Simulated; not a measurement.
# Hf (P6_3/mmc, 2 atoms in the cell): cost and accuracy of phonon frequencies

Wanted: the same phonon run on Hf (P6_3/mmc, 2 atoms in the cell) at several levels of theory.

Program: an electronic-structure code. Level of theory: DFT PBEsol, scalar-relativistic, plane waves, PAW; PAW set soft_1, in the first sound run; inputs show where later runs differ. Results are calculated unless marked as measured.

## Step 1: Set-up

It takes space group P6_3/mmc (No. 194, hexagonal). Conventional cell: a = 3.197 Å, b = 3.197 Å, c = 5.058 Å, α = 90.00°, β = 90.00°, γ = 120.00°. Nearest to Hf lie 12 Hf at 3.13 to 3.20 Å.

## Step 2: Relaxation

Harmonic phonons are second derivatives at a point where the forces vanish, and they are wanted at zero stress, so atoms and cell are relaxed first.

input.yaml reads:

```yaml
crystal:
  lattice:
    - [3.1967, 0.0, 0.0]
    - [-1.59835, 2.7684234083, 0.0]
    - [0.0, 0.0, 5.0578]
  atoms:
    - { symbol: Hf, position: [0.3333333333, 0.6666666667, 0.25] }
    - { symbol: Hf, position: [0.6666666667, 0.3333333333, 0.75] }
kpoints:
  mp_grid: { grid: [15, 15, 8] }
hamiltonian:
  xc: pbesol
  pseudopotentials: { kind: paw, paw: { folder: soft_1 }, xc_functional: pbe }
scf:
  occupations: { method: gaussian, width: 0.1 }
output:
  forces: true
  stress: true
  eigenvalues: true
relax:
  adjacent_minimum: "off"
  f_tol: 0.005
  max_steps: 80
  cell: { stress_tol: 0.05 }
```

Started as:

```console
> dft run input.yaml --threads 8 --pin off --max-ram 16384MiB --backend cpu --events-out ev --progress --plain --runs-dir out
```

Numbers of over 12 decimals in the logs are rounded to 6 here.

Output:

```text
Engine: dft, aarch64-unknown-linux-gnu
Pseudopotentials: kind: paw
Pseudopotential: Hf, paw, valence charge 26, recommended cutoff 420 eV (normal), soft_1/Hf.paw
Functional definition: PBEsol
  exchange = pbesol_x
  correlation = pbesol_c
Crystal: 2 atoms, lattice volume = 44.761 Å³
Basis set: ecut = 420 eV, 881 PW (Γ), exchange–correlation on 48×48×72 points (8 copies of the dense FFT grid, shifted against one another)
Bands: 32, of which v1, the nominal top of the filled ones, is band 26 counted from 1 (25 counted from 0)
Symmetry: 24 space group operations
Space group: P63/mmc (ITA 194), of the structure as read, at distance tolerance 3.6e-5 Å
k-points: 135 of 1800
Non-local potential: Hf, projectors of the file, l = 0: 3, l = 1: 2, l = 2: 2, l = 3: 3
PAW form: soft (Blöchl's): semilocal exchange-correlation on the pseudo side does not see the compensation charge
PAW frozen core: Hf, regenerated for the run's functional, and the local potential with it (the file was generated under x = pbe(κ = 0.804, μ = 0.219515), c = pbe(β = 0.066725))
PAW one-centre angular grid: Hf, 590 points (default); XC on 64 Gauss nodes
Initial density: superposition of atomic densities (chi_scale 0.1, normalization cell)
Initial wavefunctions: pseudopotential atomic-orbital guess
Functional: x = pbesol(κ = 0.804, μ = 0.123457), c = pbesol(β = 0.046)
SCF iter   1: F=—  HF=-31197.848520 eV  |F-HF|=—  |Δ(HF+E_count)|=         —  Δρ=3.58e-2  dr2=7.03e-1  ethr=3.10e-3  ⟨swp⟩=5.5  Hψ=15011  notcnv=0  defer=1
preconditioner: auto → Kerker (q_TF=auto, 2.797 Å⁻¹)  [metal: Δε(μ)=0.023 eV  Ē_g=16.874 eV  σ=0.100 eV  W_gap=0.13  n_scr=22 (ndim 8)  ℏωp=38.5 eV  f_vac=0.000  D(μ)=1.33/eV (n_scr^D=8)]
SCF iter   2: F=—  HF=-31197.696455 eV  |F-HF|=—  |Δ(HF+E_count)|=   1.52e-1  Δρ=2.27e-2  dr2=2.79e-1  ethr=1.35e-3  ⟨swp⟩=3.1  Hψ=8592  notcnv=0  defer=167
SCF iter   3: F=—  HF=-31197.637248 eV  |F-HF|=—  |Δ(HF+E_count)|=   5.92e-2  Δρ=9.12e-3  dr2=4.49e-2  ethr=5.37e-4  ⟨swp⟩=2.1  Hψ=7386  notcnv=0  defer=166
SCF iter   4: F=—  HF=-31197.589042 eV  |F-HF|=—  |Δ(HF+E_count)|=   4.82e-2  Δρ=3.10e-3  dr2=2.13e-3  ethr=8.63e-5  ⟨swp⟩=2.1  Hψ=8378  notcnv=0  defer=165
SCF iter   5: F=—  HF=-31197.590268 eV  |F-HF|=—  |Δ(HF+E_count)|=   1.23e-3  Δρ=7.41e-4  dr2=2.49e-4  ethr=4.10e-6  ⟨swp⟩=2.3  Hψ=6544  notcnv=0  defer=165
SCF iter   6: F=—  HF=-31197.590495 eV  |F-HF|=—  |Δ(HF+E_count)|=   2.26e-4  Δρ=1.52e-4  dr2=8.26e-6  ethr=4.79e-7  ⟨swp⟩=2.1  Hψ=7723  notcnv=0  defer=165
SCF iter   7: F=—  HF=-31197.590504 eV  |F-HF|=—  |Δ(HF+E_count)|=   8.80e-6  Δρ=3.46e-5  dr2=5.33e-7  ethr=1.59e-8  ⟨swp⟩=2.5  Hψ=8122  notcnv=0  defer=165
SCF iter   8: F=-31197.590503 eV  HF=-31197.590503 eV  |F-HF|=9.84e-9  |Δ(HF+E_count)|=   7.49e-8  Δρ=6.80e-6  dr2=2.18e-8  ethr=1.92e-10  ⟨swp⟩=12.0  Hψ=24898  notcnv=0
SCF 1 converged in 8 iterations: F = -31197.590503 eV  dr2 = 2.18e-8
  greatest PAW one-centre occupation: 0.998 electrons in one spin orbital (limit 2), on the Hf atom at site 1 (counted from 0), in its partial waves of l = 0
relax step   1: F+E_penalty+E_count = -31197.59050347 eV  Δ(F+E_penalty+E_count) = +0.000e0 eV  max|allowed force component| = 2.776e-16 eV/Å  Δτ_max = 0.0000 Å  P = -3.767 GPa  Ω = 44.761 Å³  (8 SCF iters, dr2 threshold 1.00e-7 eV, accepted)
Crystal: 2 atoms, lattice volume = 41.088 Å³
Basis set: ecut = 420 eV, 809 PW (Γ), exchange–correlation on 48×48×72 points (8 copies of the dense FFT grid, shifted against one another)
Initial density: handed on by an earlier stage of this run
Initial wavefunctions: those handed on with the density
iter 1 solved again at ethr=2.31e-6 eV; its pass at ethr=3.10e-3 eV (dr2=1.20e-3 eV) is discarded
SCF iter   1: F=—  HF=-31197.570987 eV  |F-HF|=—  |Δ(HF+E_count)|=         —  Δρ=2.78e-3  dr2=1.39e-3  ethr=2.31e-6  ⟨swp⟩=2.3  Hψ=24365  notcnv=0
preconditioner: auto → Kerker (q_TF=auto, 2.838 Å⁻¹)  [metal: Δε(μ)=0.013 eV  Ē_g=17.557 eV  σ=0.100 eV  W_gap=0.07  n_scr=22 (ndim 8)  ℏωp=40.1 eV  f_vac=0.000  D(μ)=1.44/eV (n_scr^D=8)]
SCF iter   2: F=—  HF=-31197.570389 eV  |F-HF|=—  |Δ(HF+E_count)|=   5.99e-4  Δρ=1.20e-3  dr2=3.18e-4  ethr=2.31e-6  ⟨swp⟩=2.0  Hψ=7348  notcnv=0
SCF iter   3: F=—  HF=-31197.570280 eV  |F-HF|=—  |Δ(HF+E_count)|=   1.09e-4  Δρ=6.62e-4  dr2=1.14e-4  ethr=6.12e-7  ⟨swp⟩=2.0  Hψ=6242  notcnv=0
SCF iter   4: F=—  HF=-31197.570266 eV  |F-HF|=—  |Δ(HF+E_count)|=   1.42e-5  Δρ=2.40e-4  dr2=2.24e-5  ethr=2.18e-7  ⟨swp⟩=2.0  Hψ=7858  notcnv=0
SCF iter   5: F=—  HF=-31197.570257 eV  |F-HF|=—  |Δ(HF+E_count)|=   9.13e-6  Δρ=3.34e-5  dr2=3.85e-7  ethr=4.31e-8  ⟨swp⟩=2.1  Hψ=5095  notcnv=0
SCF iter   6: F=—  HF=-31197.570258 eV  |F-HF|=—  |Δ(HF+E_count)|=   7.85e-7  Δρ=1.25e-5  dr2=9.80e-8  ethr=3.85e-10  ⟨swp⟩=7.0  Hψ=22777  notcnv=0
SCF iter   7: F=-31197.570258 eV  HF=-31197.570258 eV  |F-HF|=7.86e-10  |Δ(HF+E_count)|=   9.61e-8  Δρ=2.87e-6  dr2=3.04e-9  ethr=1.88e-10  ⟨swp⟩=6.1  Hψ=19774  notcnv=0
SCF 2 converged in 7 iterations: F = -31197.570258 eV  dr2 = 3.04e-9
relax step   2: F+E_penalty+E_count = -31197.57025753 eV  Δ(F+E_penalty+E_count) = +2.025e-2 eV  max|allowed force component| = 5.921e-16 eV/Å  Δτ_max = 0.0000 Å  P = +6.269 GPa  Ω = 41.088 Å³  energy of the carried Pulay correction = +1.211e-3 eV  (7 SCF iters, dr2 threshold 2.00e-7 eV, rejected (line search))
Crystal: 2 atoms, lattice volume = 43.308 Å³
Basis set: ecut = 420 eV, 845 PW (Γ), exchange–correlation on 48×48×72 points (8 copies of the dense FFT grid, shifted against one another)
iter 1 solved again at ethr=9.71e-7 eV; its pass at ethr=3.10e-3 eV (dr2=5.05e-4 eV) is discarded
SCF iter   1: F=—  HF=-31197.609848 eV  |F-HF|=—  |Δ(HF+E_count)|=         —  Δρ=1.76e-3  dr2=6.04e-4  ethr=9.71e-7  ⟨swp⟩=2.2  Hψ=23886  notcnv=0
preconditioner: auto → Kerker (q_TF=auto, 2.813 Å⁻¹)  [metal: Δε(μ)=0.028 eV  Ē_g=17.602 eV  σ=0.100 eV  W_gap=0.16  n_scr=22 (ndim 8)  ℏωp=39.1 eV  f_vac=0.000  D(μ)=1.49/eV (n_scr^D=8)]
SCF iter   2: F=—  HF=-31197.609594 eV  |F-HF|=—  |Δ(HF+E_count)|=   2.54e-4  Δρ=7.49e-4  dr2=1.29e-4  ethr=9.71e-7  ⟨swp⟩=2.0  Hψ=7424  notcnv=0
SCF iter   3: F=—  HF=-31197.609552 eV  |F-HF|=—  |Δ(HF+E_count)|=   4.22e-5  Δρ=4.03e-4  dr2=4.45e-5  ethr=2.49e-7  ⟨swp⟩=2.0  Hψ=6209  notcnv=0
SCF iter   4: F=—  HF=-31197.609539 eV  |F-HF|=—  |Δ(HF+E_count)|=   1.22e-5  Δρ=1.53e-4  dr2=9.53e-6  ethr=8.55e-8  ⟨swp⟩=2.0  Hψ=7870  notcnv=0
SCF iter   5: F=—  HF=-31197.609539 eV  |F-HF|=—  |Δ(HF+E_count)|=   9.95e-8  Δρ=2.87e-5  dr2=2.16e-7  ethr=1.83e-8  ⟨swp⟩=2.0  Hψ=4950  notcnv=0
SCF iter   6: F=—  HF=-31197.609533 eV  |F-HF|=—  |Δ(HF+E_count)|=   5.97e-6  Δρ=8.46e-6  dr2=4.87e-8  ethr=4.16e-10  ⟨swp⟩=2.4  Hψ=8007  notcnv=0
SCF iter   7: F=—  HF=-31197.609533 eV  |F-HF|=—  |Δ(HF+E_count)|=   5.24e-8  Δρ=2.02e-6  dr2=1.82e-9  ethr=9.37e-11  ⟨swp⟩=2.1  Hψ=7889  notcnv=0
SCF iter   8: F=—  HF=-31197.609533 eV  |F-HF|=—  |Δ(HF+E_count)|=  1.60e-10  Δρ=4.90e-7  dr2=6.47e-11  ethr=3.49e-12  ⟨swp⟩=2.7  Hψ=7462  notcnv=0
SCF iter   9: F=-31197.609533 eV  HF=-31197.609533 eV  |F-HF|=2.55e-11  |Δ(HF+E_count)|=  2.18e-11  Δρ=1.05e-7  dr2=1.53e-12  ethr=1.00e-12  ⟨swp⟩=8.4  Hψ=26312  notcnv=0
SCF 3 converged in 9 iterations: F = -31197.609533 eV  dr2 = 1.53e-12
relax step   3: F+E_penalty+E_count = -31197.60953324 eV  Δ(F+E_penalty+E_count) = -1.903e-2 eV  max|allowed force component| = 5.921e-16 eV/Å  Δτ_max = 0.0000 Å  P = -0.241 GPa  Ω = 43.308 Å³  energy of the carried Pulay correction = +4.633e-4 eV  (9 SCF iters, accepted)
[...]
relax step   4: F+E_penalty+E_count = -31197.60963632 eV  Δ(F+E_penalty+E_count) = -1.031e-4 eV  max|allowed force component| = 4.256e-16 eV/Å  Δτ_max = 0.0000 Å  P = +0.010 GPa  Ω = 43.212 Å³  energy of the carried Pulay correction = +4.945e-4 eV  (3 SCF iters, dr2 threshold 2.00e-7 eV, accepted)
Initial wavefunctions: pseudopotential atomic-orbital guess (no wavefunctions were taken with the density)
iter 1 solved again at ethr=4.58e-9 eV; its pass at ethr=3.10e-3 eV (dr2=2.38e-6 eV) is discarded
SCF iter   1: F=—  HF=-31197.609183 eV  |F-HF|=—  |Δ(HF+E_count)|=         —  Δρ=4.32e-5  dr2=1.69e-7  ethr=4.58e-9  ⟨swp⟩=5.1  Hψ=33326  notcnv=0
preconditioner: auto → Kerker (q_TF=auto, 2.814 Å⁻¹)  [metal: Δε(μ)=0.033 eV  Ē_g=17.565 eV  σ=0.100 eV  W_gap=0.18  n_scr=22 (ndim 8)  ℏωp=39.1 eV  f_vac=0.000  D(μ)=1.48/eV (n_scr^D=8)]
SCF iter   2: F=—  HF=-31197.609171 eV  |F-HF|=—  |Δ(HF+E_count)|=   1.18e-5  Δρ=3.63e-5  dr2=2.69e-7  ethr=3.25e-10  ⟨swp⟩=3.2  Hψ=9781  notcnv=0
SCF iter   3: F=—  HF=-31197.609171 eV  |F-HF|=—  |Δ(HF+E_count)|=   5.97e-8  Δρ=1.97e-5  dr2=7.12e-8  ethr=3.25e-10  ⟨swp⟩=2.0  Hψ=7580  notcnv=0
SCF iter   4: F=—  HF=-31197.609171 eV  |F-HF|=—  |Δ(HF+E_count)|=   8.21e-9  Δρ=3.72e-6  dr2=3.85e-9  ethr=1.37e-10  ⟨swp⟩=3.0  Hψ=7830  notcnv=0
SCF iter   5: F=—  HF=-31197.609171 eV  |F-HF|=—  |Δ(HF+E_count)|=  8.00e-11  Δρ=8.65e-7  dr2=2.98e-10  ethr=7.41e-12  ⟨swp⟩=2.1  Hψ=7858  notcnv=0
SCF iter   6: F=—  HF=-31197.609171 eV  |F-HF|=—  |Δ(HF+E_count)|=  6.18e-11  Δρ=1.54e-7  dr2=1.37e-11  ethr=1.00e-12  ⟨swp⟩=7.0  Hψ=28085  notcnv=0
SCF iter   7: F=-31197.609171 eV  HF=-31197.609171 eV  |F-HF|=7.28e-12  |Δ(HF+E_count)|=  2.18e-11  Δρ=2.62e-8  dr2=3.22e-13  ethr=1.00e-12  ⟨swp⟩=6.6  Hψ=22857  notcnv=0
SCF 5 converged in 7 iterations: F = -31197.609171 eV  dr2 = 3.22e-13
relax step   5: F+E_penalty+E_count = -31197.60917074 eV  Δ(F+E_penalty+E_count) = +4.656e-4 eV  max|allowed force component| = 4.256e-16 eV/Å  Δτ_max = 0.0000 Å  P = +0.004 GPa  Ω = 43.212 Å³  stress off target by 1.26e-2 GPa  SCF on the basis re-selected at this cell (its energy is not comparable with the rows above)  (7 SCF iters)
basis re-selected at this cell: Δ(F+E_penalty+E_count) = +4.656e-4 eV, ΔP = -0.007 GPa vs the last step (what re-selecting the basis moved, of the pressure what is left beyond the Pulay correction that the steps carried, after the strain that the cell walked since its last selection, with what the two solves' SCF thresholds leave and, on support functions, any second-order correction that the steps lacked; it is no m [...]
SCF converged after 7 iterations
Free energy (F): -31197.609171 eV
Harris-Foulkes:  -31197.609171 eV  (|F-HF|=7.28e-12)
Internal energy: -31197.601750 eV  (E = F + TS)
E sigma→0 (E₀):  -31197.605460 eV
Entropy (-TS):   -0.007421 eV (-3.710 meV/atom)
Fermi energy:    18.713179 eV
--- Per-component energies (eV) ---
  E_band       = 14.756675
  E_kinetic    = 820.895060
  E_local      = -12450.525919  (includes V_loc(G=0)·N_el)
  E_nonlocal   = 129.165405
  E_hartree    = 6073.719061
  E_xc         = -529.936777
  E_vxc        = -510.096085  (∫ρ·V_xc dr)
  E_paw        = -15151.019590  (= ΣΔE_a)
  E_vpaw       = -122.120067  (= ΣTr[D̂ρ^β])
  E_aug_tail   = 0.000185  (compensation charges beyond the density's cutoff)
  E_ewald      = -10092.401286
  E_core_change = 2.502112  (= ΣΔE_core)
  E_smearing   = -0.007421  (= −TS)
  E_closure    = 0.000000  (closes the sum)
  Σ components = -31197.609171   (vs F -31197.609171, Δ=0.00e0)
--- Forces (eV/Å), atoms counted from 1 ---
  atom   1  Hf    -0.00000000     0.00000000    -0.00000000
  atom   2  Hf    -0.00000000    -0.00000000     0.00000000
  max |Σ_I F_I| component: 1.85e-16 eV/Å
--- Stress (GPa, compression-positive) ---
        0.011936       0.000000       0.000000
       -0.000000       0.011936       0.000000
        0.000000       0.000000      -0.012625
  P = ⅓ Tr σ = 0.0037 GPa (0.037 kbar)
--- Band table (eV; the first three rows and the last of 135) ---
  k-point 0: bands = [... 22 lower, 11.2017, 14.8783, 19.5060, 19.8690, 19.8690, 20.1711, 20.7312, 20.7312, ... 2 higher]
  k-point 1: bands = [... 22 lower, 11.3523, 14.8130, 19.2803, 19.7815, 19.7815, 20.0407, 20.6052, 20.6052, ... 2 higher]
  k-point 2: bands = [... 22 lower, 11.7869, 14.5551, 18.8670, 19.6564, 19.6564, 19.6925, 20.3107, 20.3107, ... 2 higher]
  k-point 134: bands = [... 22 lower, 16.8657, 16.8657, 17.1973, 17.1973, 18.5575, 18.5575, 21.2774, 21.2774, ... 2 higher]
--- Relaxed structure (4 steps of the walk, 3 accepted, 1 SCFs on fresh bases) ---
  F+E_penalty+E_count = -31197.60917074 eV   max|allowed force component| = 4.256e-16 eV/Å   (the final SCF, on the basis selected at the relaxed cell)
  cell:  # Å, volume = 43.2121 Å³
    - [3.160221, 0, 0.0]
    - [-1.580111, 2.736832, -1.2084311816287284e-18]
    - [0.0, -2.2077559422962575e-18, 4.996202]
  atoms:
    - { symbol: Hf, position: [0.333333, 0.666667, 0.250000] }
    - { symbol: Hf, position: [0.666667, 0.333333, 0.750000] }
```

Run time: 6.7 s. Hardware: 8 threads of Arm Neoverse V2, shared host; peak memory 0.5 GiB.

Step by step:

```tsv
step	energy less that of the first step (eV)	largest force component (eV/Å)	pressure (GPa)	volume (Å³)
1	0.0000	0.0000	-3.77	44.76
2	0.0202	0.0000	6.27	41.09
3	-0.0190	0.0000	-0.24	43.31
4	-0.0191	0.0000	0.01	43.21
5*	-0.0187	0.0000	0.00	43.21
```

Relaxation steps marked * repeat the geometry before them on a plane-wave basis chosen anew for their cell, so energy and pressure can jump there. Relaxation step 2 was tried and not accepted.

The run keeps the 24 symmetry operations that it works with, so distortions that break them were not tested.

```tsv
conventional cell, symmetrised	before	after	change
a (Å)	3.197	3.160	-1.1 %
b (Å)	3.197	3.160	-1.1 %
c (Å)	5.058	4.996	-1.2 %
volume (Å³/atom)	22.38	21.61	-3.5 %
```

The relaxed structure:

```xyz
2
Lattice="3.1602 0.0000 0.0000 -1.5801 2.7368 0.0000 0.0000 0.0000 4.9962" Properties=species:S:1:pos:R:3 pbc="T T T"
Hf    0.0000    1.8246    1.2491
Hf    1.5801    0.9123    3.7472
```

This step gave:

```
pressure          : 0.003749 GPa
volume per atom   : 21.61 Å³
gap on the k-mesh : 0 eV
```

In this step the volume went from 22.38 to 21.61 Å³/atom.

## Step 3: Tight relaxation

Phonons need a cell at rest on their own settings, so the relaxation is repeated with tight tolerances on forces and stress on the k mesh and occupations of the first response run.

input.yaml, the sections that differ from step 2:

```yaml
crystal:
  lattice:
    - [3.1602214815, 0.0, 0.0]
    - [-1.5801107407, 2.7368320846, 0.0]
    - [0.0, 0.0, 4.9962019121]
  atoms:
    - { symbol: Hf, position: [0.3333333333, 0.6666666667, 0.25] }
    - { symbol: Hf, position: [0.6666666667, 0.3333333333, 0.75] }
scf:
  occupations: { method: methfessel_paxton, width: 0.2 }
relax:
  adjacent_minimum: "off"
  f_tol: 0.001
  max_steps: 60
  cell: { stress_tol: 0.01 }
# kpoints, hamiltonian, output: as in step 2
```

Output:

```text
[...]
Crystal: 2 atoms, lattice volume = 43.212 Å³
Basis set: ecut = 420 eV, 845 PW (Γ), exchange–correlation on 48×48×72 points (8 copies of the dense FFT grid, shifted against one another)
Bands: 32, of which v1, the nominal top of the filled ones, is band 26 counted from 1 (25 counted from 0)
Symmetry: 24 space group operations
[...]
k-points: 135 of 1800
[...]
k-point 134: bands = [... 22 lower, 16.8660, 16.8660, 17.1975, 17.1975, 18.5587, 18.5587, 21.2786, 21.2786, ... 2 higher]
--- Relaxed structure (3 steps of the walk, 3 accepted, 1 SCFs on fresh bases) ---
[...]
cell:  # Å, volume = 43.2105 Å³
    - [3.160422, -2.8869239817798533e-11, 0]
    - [-1.580211, 2.737006, 0]
    - [0, 0, 4.995380]
  atoms:
    - { symbol: Hf, position: [0.333333, 0.666667, 0.25] }
    - { symbol: Hf, position: [0.666667, 0.333333, 0.750000] }
[key lines of the parts left out:]
SCF converged after 6 iterations
Free energy (F): -31197.604493 eV
Fermi energy:    18.722718 eV
P = ⅓ Tr σ = -0.0014 GPa (-0.014 kbar)
```

Elapsed: 4.7 s, on 8 threads; peak memory 0.5 GiB; 33 s of CPU time.

Little changed from the start: no atom moved by 0.005 Å and no cell edge by 0.1 %.

This step gave:

```
pressure : -0.001359 GPa
```

The forces vanish by symmetry and the pressure is -0.001 GPa, within the tolerances set. The cell now holds 21.61 Å³/atom.

## Step 4: Phonons at this level, cutoff 420 eV, spin none

Phonons at the base level, against which the other rungs are read.

input.yaml, the sections that differ from step 3:

```yaml
crystal:
  lattice:
    - [3.1604220838, 0.0, 0.0]
    - [-1.5802110419, 2.7370058113, 0.0]
    - [0.0, 0.0, 4.9953798896]
  atoms:
    - { symbol: Hf, position: [0.3333333333, 0.6666666667, 0.25] }
    - { symbol: Hf, position: [0.6666666667, 0.3333333333, 0.75] }
output:
  eigenvalues: true
phonons:
  method: dfpt
# kpoints, hamiltonian, scf: as in step 3
# relax: removed
```

Output:

```text
zone centre: on kpoints.mp_grid the ground state, and the responses unless they are solved on pairs of k-points, stand on 320 of the mesh's 1800 k-points, reduced under 4 symmetry operations, with k and −k counted as one. Each operation leaves every solved displacement unchanged or reverses it
[...]
Crystal: 2 atoms, lattice volume = 43.211 Å³
Basis set: ecut = 420 eV, 845 PW (Γ), exchange–correlation on 48×48×72 points (8 copies of the dense FFT grid, shifted against one another)
Bands: 32, of which v1, the nominal top of the filled ones, is band 26 counted from 1 (25 counted from 0)
Symmetry: 24 space group operations
k-points: 320 of 1800 (irreducible under 4 space group operations, time reversal used)
[...]
SCF iter   1: F=—  HF=-31197.854152 eV  |F-HF|=—  |Δ(HF+E_count)|=         —  Δρ=3.62e-2  dr2=6.75e-1  ethr=3.10e-3  ⟨swp⟩=4.9  Hψ=34822  notcnv=0
[...]
SCF iter  11: F=-31197.604493 eV  HF=-31197.604493 eV  |F-HF|=3.64e-12  |Δ(HF+E_count)|=  7.28e-12  S|Δr|=    0.00e0  Δρ=6.70e-8  dr2=9.45e-13  ethr=1.00e-12  ⟨swp⟩=10.3  Hψ=60101  notcnv=0
the search or the solves at the SCF's close seem to have found levels that the self-consistency loop had missed (the run counts 3). By its estimate they hold under 1e-12 electrons; where the run keeps them, the occupations were computed again with them
SCF 1 converged in 11 iterations: F = -31197.604493 eV  dr2 = 9.45e-13
[...]
DFPT response loops at Γ: preconditioner auto → Kerker (q_TF=auto, 2.814 Å⁻¹) (partly filled bands, converged f_vac=0.000); β = 1.00, the filter's whole step (`scf.mixing.beta` (0.50) is not read by the response loops under this deck's `scf.mixing.preconditioner`; to damp them name `kerker` or `kerker_dos`, under which they read `scf.mixing.beta`, and type it under 1.00, their step now; both keys bind the ground state too); Broyden in place of MSR1
SCF converged after 11 iterations
[...]
Free energy (F): -31197.604493 eV
[...]
Internal energy: -31197.608536 eV  (E = F + TS)
E sigma→0 (E₀):  -31197.605503 eV
Entropy (-TS):   0.004043 eV (2.021 meV/atom)
Fermi energy:    18.722717 eV
[...]
--- Band table (eV; the first three rows and the last of 320) ---
  k-point 0: bands = [... 22 lower, 11.2024, 14.8796, 19.5086, 19.8692, 19.8692, 20.1738, 20.7321, 20.7321, ... 2 higher]
  k-point 1: bands = [... 22 lower, 11.3531, 14.8144, 19.2827, 19.7815, 19.7815, 20.0433, 20.6060, 20.6060, ... 2 higher]
  k-point 2: bands = [... 22 lower, 11.7878, 14.5567, 18.8689, 19.6560, 19.6560, 19.6948, 20.3110, 20.3110, ... 2 higher]
  k-point 319: bands = [... 22 lower, 15.7391, 15.7391, 17.9192, 17.9192, 18.6870, 18.6870, 20.9647, 20.9647, ... 2 higher]
--- Phonons (Γ-DFPT): 2 representative perturbations + reference, on 320 of 1800 k-points (Σ response iterations 6) ---
  k mesh reduced under 4 symmetry operations, with k and −k counted as one. Each operation leaves every solved displacement unchanged or reverses it
  ASR residual: 2.700e-5 → 0.000e0 eV/Å²; symmetrization residual: 4.590e-12 eV/Å²
  ASR residual per site (eV/Å²): 2.70e-5 2.70e-5
  Γ frequencies (cm⁻¹): 0.00 0.00 0.00 79.25 79.25 105.96
  non-analytic LO–TO correction: not included (Born effective charges unavailable; polar crystals: no LO–TO splitting at Γ)
```

Run time: 17 s. Hardware: 8 threads; peak memory 1.6 GiB; 1.9 min of CPU time.

This step gave:

```
sum-rule residual before enforcement                    : 2.70e-5 eV/Å²
point group                                             : 6/mmm
highest optical mode at the zone centre (no LO-TO term) : 106.0 cm⁻¹
lowest optical zone-centre mode                         : 79.25 cm⁻¹
```

Patterns of degenerate modes are one choice out of their space. Modes at Γ:

```tsv
mode	frequency (cm⁻¹)	symmetry
1	0.0	acoustic
2	0.0	acoustic
3	0.0	acoustic
4	79.2	E2g
5	79.2	E2g
6	106.0	B1g
```

Displacements in mode 4 (79.2 cm⁻¹), the largest set to 1:
```
Hf1  0.00  1.00  0.00
Hf2  0.00 -1.00  0.00
```

Displacements in mode 6 (106.0 cm⁻¹), the largest set to 1:
```
Hf1  0.00  0.00  1.00
Hf2  0.00  0.00 -1.00
```

Acoustic zeros apart, the lowest mode solved is real, 79.2 cm⁻¹.

(Part 1 of 3 ends here.)

[Logs are printed without paths, hosts, clocks, repeated set-up lines and the standing remarks that a program may print on its own settings, such as how far it seeks lower states.]

[Hosts, paths, dates, database ids (printed as entryN), source tags and the programs' standing remarks are cut or masked in the printed files.]
